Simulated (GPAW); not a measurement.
# Quasiparticle gap of SnS2 (Berndtite-2T) in GPAW

Aim: the G0W0 gap of SnS2 (Berndtite-2T) on PBE, step by step.

Method: PBE and many-body steps on it, plane waves, in GPAW 26.7.0.

Report form: the programs' logs are mostly left out.

The database entry behind the starting cell differs from later determinations by our own check (c about 0.5 % short), so it need not match the best structure at ambient conditions.

### 1. Set-up

The structure is trigonal, space group P-3m1 (No. 164). The conventional cell has a = 3.639 Å, b = 3.639 Å, c = 5.868 Å, α = 90.00°, β = 90.00°, γ = 120.00°. Nearest to Sn lie 6 S at 2.56 Å. Nearest to S lie 3 Sn at 2.56 Å. Farther neighbours and most contacts between anions are not listed.

Coordinates:

```cif
data_structure
_symmetry_space_group_name_H-M 'P-3m1'
_symmetry_Int_Tables_number 164
_cell_length_a 3.6390
_cell_length_b 3.6390
_cell_length_c 5.8680
_cell_angle_alpha 90.000
_cell_angle_beta 90.000
_cell_angle_gamma 120.000
_cell_volume 67.30
loop_
_atom_site_label
_atom_site_type_symbol
_atom_site_symmetry_multiplicity
_atom_site_Wyckoff_symbol
_atom_site_fract_x
_atom_site_fract_y
_atom_site_fract_z
_atom_site_occupancy
Sn1 Sn 1 a 0.00000 0.00000 0.00000 1
S1 S 2 d 0.33333 0.66667 0.25000 1
```

The cell and positions come from the Crystallography Open Database and are kept as given unless a step says otherwise.

### 2. Ground state

This step: GPAW 26.7.0; DFT, PBE, plane waves, PAW.

The ground-state density comes first.

File run.py:

```python
import json
import numpy as np
from gpaw.mpi import world
from ase import Atoms
from gpaw import GPAW, PW, FermiDirac

atoms = Atoms(['Sn', 'S', 'S'],
    cell=[[3.6390000000, 0.0000000000, 0.0000000000],
      [-1.8195000000, 3.1514664444, 0.0000000000],
      [0.0000000000, 0.0000000000, 5.8680000000]],
    scaled_positions=[[0.0000000000, 0.0000000000, 0.0000000000],
      [0.3333333333, 0.6666666667, 0.2500000000],
      [0.6666666667, 0.3333333333, 0.7500000000]],
    pbc=(True, True, True))
calc = GPAW(mode=PW(450),
    xc='PBE',
    kpts={'size': (6, 6, 4), 'gamma': True},
    occupations=FermiDirac(0.001),
    nbands=-7,
    convergence={'density': 1e-6, 'bands': -3},
    maxiter=100,
    txt='gs.txt')
atoms.calc = calc
res = {'energy': atoms.get_potential_energy()}
kpts = calc.get_ibz_k_points()
res['kpts'] = kpts
res['eigenvalues'] = [calc.get_eigenvalues(kpt=k) for k in range(len(kpts))]
res['n_electrons'] = calc.get_number_of_electrons()
calc.write('gs.gpw')

if world.rank == 0:
    with open('result.json', 'w') as f:
        json.dump(res, f, default=lambda x: x.tolist())
```

Launch:

```sh
$ mpirun -n 4 gpaw python run.py
```

Run time: 6.2 s. Hardware: 4 MPI ranks of Intel Xeon Platinum 8488C (Sapphire Rapids), shared host; peak memory 0.66 GiB.

Numbers from this step:

- total energy: -13.28 eV
- gap: 1.477 eV
- k of the valence top: 0, 0, 0
- k of the conduction bottom: 0.5, 0.5, 0.25
- least direct gap: 1.953 eV

The gap is indirect, with the least direct gap 0.48 eV higher.

### 3. Empty states on the mesh, 6×6×4 mesh, 442 bands

The sums over transitions need many empty states on a uniform mesh; this step solves for them.

File run.py:

```python
import json
import numpy as np
from gpaw.mpi import world
from gpaw import GPAW

calc = GPAW('gs.gpw').fixed_density(kpts={'size': (6, 6, 4), 'gamma': True},
    parallel={'domain': 1, 'band': 1},
    txt='nscf.txt')
calc.diagonalize_full_hamiltonian(nbands=442)
calc.write('full.gpw', mode='all')
res = {}
kpts = calc.get_ibz_k_points()
res['kpts'] = kpts
res['eigenvalues'] = [calc.get_eigenvalues(kpt=k) for k in range(len(kpts))]
res['n_electrons'] = calc.get_number_of_electrons()

if world.rank == 0:
    with open('result.json', 'w') as f:
        json.dump(res, f, default=lambda x: x.tolist())
```

Launch:

```sh
$ mpirun -n 4 gpaw python run.py
```

Wall time 19 s (4 MPI ranks); peak memory 1.6 GiB; 74 s of CPU time.

Numbers from this step:

```
gap                                                           : 1.477 eV
k of the valence top                                          : 0, 0, 0
k of the conduction bottom                                    : 0.5, 0.5, 0.25
least direct gap                                              : 1.953 eV
k points computed                                             : 24
lowest point of the top converged band, above the valence top : 187.8575 eV
```

On this mesh the gap is 1.477 eV.

### 4. Screening and self-energy, 6×6×4 mesh, 200 bands, screening to 120 eV

G0W0 replaces the xc potential by the self-energy, built once from these orbitals. Only a window of levels is corrected, while the sums run over the empty bands that the input names.

This step: G0W0 on PBE, plane waves, PAW.

File run.py:

```python
import json
import numpy as np
from gpaw.mpi import world
from gpaw.response.g0w0 import G0W0

gw = G0W0('full.gpw',
    filename='gw',
    kpts=[0, 22],
    bands=(11, 15),
    ecut=120,
    nbands=200,
    integrate_gamma='WS',
    ppa=True)
gw.calculate()
res = {mode: {k: v for k, v in r.items() if k != 'sigma_eskwn'}
       for mode, r in gw.all_results.items()}

if world.rank == 0:
    with open('result.json', 'w') as f:
        json.dump(res, f, default=lambda x: x.tolist())
```

Launch:

```sh
$ mpirun -n 4 gpaw python run.py
```

Run time: 4.3 min. Hardware: 4 MPI ranks; peak memory 1.7 GiB; 17 min of CPU time.

This step gave:

```
G0W0 gap on the points computed              : 2.433 eV
least direct G0W0 gap on the computed points : 2.893 eV
Z at the valence top                         : 0.7676
Z at the conduction bottom                   : 0.7975
starting gap on the mesh                     : 1.477 eV
k of the valence top                         : 0, 0, 0
k of the conduction bottom                   : 0.5, 0.5, 0.25
```

The gap on the mesh goes from 1.48 eV to 2.43 eV, a correction of +0.96 eV.

Limits: finite bands, cutoff and mesh; no spin-orbit coupling. v1 is the top filled band, c1 the lowest empty one. The levels before and after the correction (eV, zero at the valence-band top of each column):

|  | conduction bottom | valence top |
| --- | --- | --- |
| Kohn-Sham | 1.48 | 0.00 |
| G0W0 | 2.43 | 0.00 |

|  | level | energy (eV) |
| --- | --- | --- |
| Kohn-Sham | Γ v2 | -0.376 |
| Kohn-Sham | Γ v1 | 0.000 |
| Kohn-Sham | Γ c1 | 1.980 |
| Kohn-Sham | Γ c2 | 3.642 |
| Kohn-Sham | (0.5 0.5 0.25) v2 | -0.727 |
| Kohn-Sham | (0.5 0.5 0.25) v1 | -0.476 |
| Kohn-Sham | (0.5 0.5 0.25) c1 | 1.477 |
| Kohn-Sham | (0.5 0.5 0.25) c2 | 4.561 |
| G0W0 | Γ v2 | -0.316 |
| G0W0 | Γ v1 | 0.000 |
| G0W0 | Γ c1 | 2.973 |
| G0W0 | Γ c2 | 4.484 |
| G0W0 | (0.5 0.5 0.25) v2 | -0.798 |
| G0W0 | (0.5 0.5 0.25) v1 | -0.460 |
| G0W0 | (0.5 0.5 0.25) c1 | 2.433 |
| G0W0 | (0.5 0.5 0.25) c2 | 5.402 |

### 5. Where the time went

Times are wall times on 4 MPI ranks of Intel Xeon Platinum 8488C (Sapphire Rapids), shared host, good to a factor of about two.

| step | time | share | memory (GiB) |
| --- | --- | --- | --- |
| ground state | 6.2 s | 2 % | 0.66 |
| empty states on the mesh | 19 s | 7 % | 1.6 |
| screening and self-energy | 4.3 min | 91 % | 1.7 |

### 6. Outcome

| Item | Value |
| --- | --- |
| PBE gap | 1.48 eV, indirect |
| G0W0 gap on the mesh | 2.43 eV |
| GW settings | 6×6×4 mesh, 200 bands, screening to 120 eV, Godby-Needs plasmon pole |
| known limits | not at the basis limit; no spin-orbit coupling |

What this shows: G0W0 moves the gap on the mesh from 1.48 eV to 2.43 eV (+0.96 eV), with Z of 0.77 and 0.80 at the edges. Only 2 of the mesh's irreducible points were corrected, so a valley elsewhere could overtake. The dearest step here is «screening and self-energy». Bands and cutoff are finite, so the gap is not at the basis limit. The miss can reach some tenths of an eV and take either sign; the mesh is an error of its own. These stock PAW sets were not made for GW. In the G0W0 run levels were corrected at 2 k points alone, so a gap called «on the mesh» is the least over those, and an edge elsewhere would be missed. The many-body steps are scalar-relativistic: spin-orbit coupling is not in them.

[Paths, hosts, dates, memory and timing lines, banners, echoed tables and standing remarks are left out of the program output.]

[Logs are printed without paths, hosts, clocks, repeated set-up lines and the standing remarks that a program may print on its own settings, such as how far it seeks lower states.]

[Runs of the session that timed out or met a known fault of the program may be left out.]

[Hosts, paths, dates, database ids (printed as entryN), source tags and the programs' standing remarks are cut or masked in the printed files.]
